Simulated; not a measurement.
# Cs2NaScF6: spectral function in the small cell's zone, part 2 of 2

Wanted: the spectral function A(k,E) of Cs2NaScF6 along the parent's path. Spin–orbit coupling is left out of the bands unless a step names it.

DFT, LDA, plane-wave PAW, default files, scalar-relativistic.

So far: Starting point; Effective bands.

### 2. Effective bands (continued)

The intensity has structure finer than the step of the table below, so its rows give means over 1 eV, whole bins alone (the curve runs from -26.0 to 1.41 eV). Peaks (eV: height): Sc L-alpha -18.8: 18.0, -1.5: 99.2; F K -0.3: 99.7.

Shapes are the site's partial DOS without matrix elements, which overweights lines from ligand s bands. Table of intensity by emission energy less the core level's binding energy, zero at the valence-band maximum; means over each step; values in % of the unpolarised maximum:

```csv
emission energy less the core level's binding energy (eV),Sc L-alpha,F K
-25,0.0898,0.152
-24,0.125,0.148
-23,0.187,0.0389
-22,0.317,0.0238
-21,0.674,0.0218
-20,2.50,0.0294
-19,12.9,0.0482
-18,5.86,0.0382
-17,1.91,0.0591
-16,0.608,0.0351
-15,0.283,0.0330
-14,0.183,0.0367
-13,0.139,0.0425
-12,0.118,0.0502
-11,0.111,0.0608
-10,0.115,0.0753
-9,0.130,0.0962
-8,0.162,0.128
-7,0.227,0.182
-6,0.398,0.291
-5,1.99,0.895
-4,8.51,3.75
-3,2.73,2.05
-2,40.0,22.4
-1,63.0,63.7
0,4.94,58.9
```

Window up to 8.9 eV. Shell moments, by row:

```csv
element,shell,occupied states an atom,centre of occupied part (eV),rms width of occupied part (eV),centre up to the window's top (eV),rms width up to the window's top (eV)
Cs,5s,1.92,-17.03,0.1973,-17.03,0.1973
Cs,6s,0.2222,-10.29,8.575,2.522,9.768
Cs,5p,5.412,-4.043,0.5164,-4.043,0.5164
Cs,6p,0.519,-0.7075,0.4287,-0.2171,2.052
Sc,4s,0.3579,-12.18,8.226,-8.433,10.86
Sc,3p,5.635,-24.51,0,-24.51,0
Sc,4p,0.3588,-14.79,7.13,-14.63,7.358
Sc,3d,1.385,-4.58,6.547,5.459,5.126
Na,3s,0.2676,-9.651,8.147,2.717,9.293
Na,2p,5.99,-19.24,0.2295,-19.24,0.2295
Na,3p*,0.2981,-0.9083,0.7916,6.401,3.844
F,2s,1.903,-18.64,1.807,-17.9,4.739
F,2p,5.688,-0.9166,1.47,-0.6894,1.995
```

Shapes are the site's partial DOS without matrix elements, which overweights lines from ligand s bands. Emission peaks, by row:

```csv
line,energy (eV),height (%)
Sc L-alpha,-18.76,18.12
Sc L-alpha,-4.164,11.73
Sc L-alpha,-1.514,100
F K,-4.064,5.067
F K,-1.014,73.27
F K,-0.2637,100
```

The spectra weight each projected shell by its atomic cross section (Dirac–Hartree–Slater) and angular factor, for linear light with the analyser at 54.7° from the polarisation. Broadening, on top of any smearing of the DOS itself: a Gaussian of 0.45 eV and a Lorentzian of 0.05 eV plus 0.03 times the binding energy (full widths), Fermi edge at 77 K. Curves are cut 10 eV under the photon energy, above any shell that the free atom's threshold puts out of reach, or at the lower edge of the window: 11.2 eV at 21.2 eV, 26 eV at 60 eV, 26 eV at 1486.7 eV and 26 eV at 5950 eV. A star in tables and legends marks shells that hold the states left over by the projection (0.4 % of the filled ones), a stand-in for orbitals that the files don't project on. Dipole terms alone, which is rough above 3 keV; no background, satellites or final-state effects.

Share of each shell in the spectrum's area (%), by photon energy:

```csv
shell,21.2 eV,60 eV,1486.7 eV,5950 eV
Cs 5s,0.0,0.5,10.0,23.8
Cs 5p,37.7,2.1,25.7,43.2
Sc 3p,0.0,1.5,16.3,7.1
Sc 3d,3.0,2.7,0.2,0.0
Na 2p,0.0,15.2,5.4,1.1
F 2s,0.0,7.5,33.2,22.7
F 2p,59.2,70.4,8.9,1.6
```

States with weight above 0.08 nearest the zero at Γ of the zone, within the window kept, -4.5 to 9.5 eV (levels that the program groups as degenerate share a row):

```csv
E (eV),"weight, total"
-3.98,2.96
-2.09,0.28
-1.50,0.69
-0.95,2.24
-0.68,0.38
-0.45,2.63
-0.09,2.48
0.00,0.38
6.77,1.57
6.82,0.97
```

States with weight above 0.08 nearest the zero at X of the zone, within the window kept, -4.5 to 9.5 eV (levels that the program groups as degenerate share a row):

```csv
E (eV),"weight, total"
-1.50,0.34
-1.14,1.52
-1.12,0.74
-0.96,0.61
-0.69,0.58
-0.59,0.88
-0.37,1.46
-0.20,1.26
-0.20,0.40
-0.01,0.12
```

States with weight above 0.08 nearest the zero at M of the zone, within the window kept, -4.5 to 9.5 eV (levels that the program groups as degenerate share a row):

```csv
E (eV),"weight, total"
-1.50,0.66
-1.14,0.48
-1.12,1.25
-0.96,0.39
-0.69,0.42
-0.59,0.12
-0.37,0.54
-0.20,0.74
-0.20,1.60
-0.01,0.88
```

States with weight above 0.08 nearest the zero at R of the zone, within the window kept, -4.5 to 9.5 eV (levels that the program groups as degenerate share a row):

```csv
E (eV),"weight, total"
-4.50,2.95
-2.09,0.72
-1.50,1.31
-0.95,0.76
-0.68,2.62
-0.45,0.37
-0.09,0.52
0.00,2.62
6.77,1.43
8.20,0.15
```

At this level the gap is 6.77 eV on the path.

### 3. Results

```
least gap of the main run, on its meshes and path                                                       : 6.77 eV
valence top among the solved points                                                                     : 0.00 eV, weight 0.87 at (0.50, 0.50, 0.50) of the small cell's zone
conduction bottom among the solved points                                                               : 6.77 eV, weight 0.53 at (0.00, 0.00, 0.00) of the small cell's zone
weight of the stored levels near the edges (6 eV each way at most) held by levels of under half a state : 17 %, in 10.3 levels a point
strongest listed peak within 13 eV of the zero, at 1486.7 eV                                            : 4.0 eV binding, mostly Cs 5p
strongest listed peak within 13 eV of the zero, at 21.2 eV                                              : 4.0 eV binding, mostly Cs 5p
Sc 3d centre of the filled part                                                                         : -4.58 eV (1.4 states an atom)
```

In Cs2NaScF6, 55 % of the unfolded weight of the stored levels near the edges (6 eV each way at most) lies in levels of weight 0.8 or more, which follow one band of the small cell, and 17 % in levels under 0.5; close or degenerate levels can share a band's weight without a visible splitting, and the cell has a gap of 6.77 eV. At 21.2 eV the valence spectrum has its highest listed peaks within 10.8 eV at 0.3 eV (F 2p), 1.0 eV (F 2p) and 4.0 eV (Cs 5p). At 1486.7 eV the valence spectrum has its highest listed peak within 13 eV at 4.0 eV (Cs 5p). The shell named is the one with most of the intensity, cross sections included, not always the one with most states there. The structure comes from a computed Materials Project entry, not from a measurement. Spin–orbit coupling is left out, which matters for the heavy atoms here. Semilocal Kohn–Sham gaps are too small. The cell isn't relaxed at this level (forces up to 0.43 eV/Å). The small cell is a construct: the lattice that results if the sites told apart by the superstructure are taken as alike. No such crystal need exist. Point labels of the unfolded spectra are those of the small cell's ideal zone; band tables of other cells use their own zones, and a strained cell shifts the points a little. In an ordered cell, fractional weights come from the new period, which folds the small cell's bands onto each other and mixes them.

The run (SCF, states at listed k-points, bands and DOS, LDA, Cs2NaScF6, 10 atoms, k-mesh 6×6×6, cutoff 420 eV, dense mesh 8×8×8) took 10 s on 4 threads of Intel Xeon Platinum 8488C (Sapphire Rapids), shared host.

[Logs are printed without paths, hosts, clocks, repeated set-up lines and the standing remarks that a program may print on its own settings, such as how far it seeks lower states.]

[Hosts, paths, dates, database ids (printed as entryN), source tags and the programs' standing remarks are cut or masked in the printed files.]

[Maps of the electrostatic potential energy from the program leave out the sawtooth potential of an applied field or a dipole correction, so their vacuum need not be flat; work functions include it.]
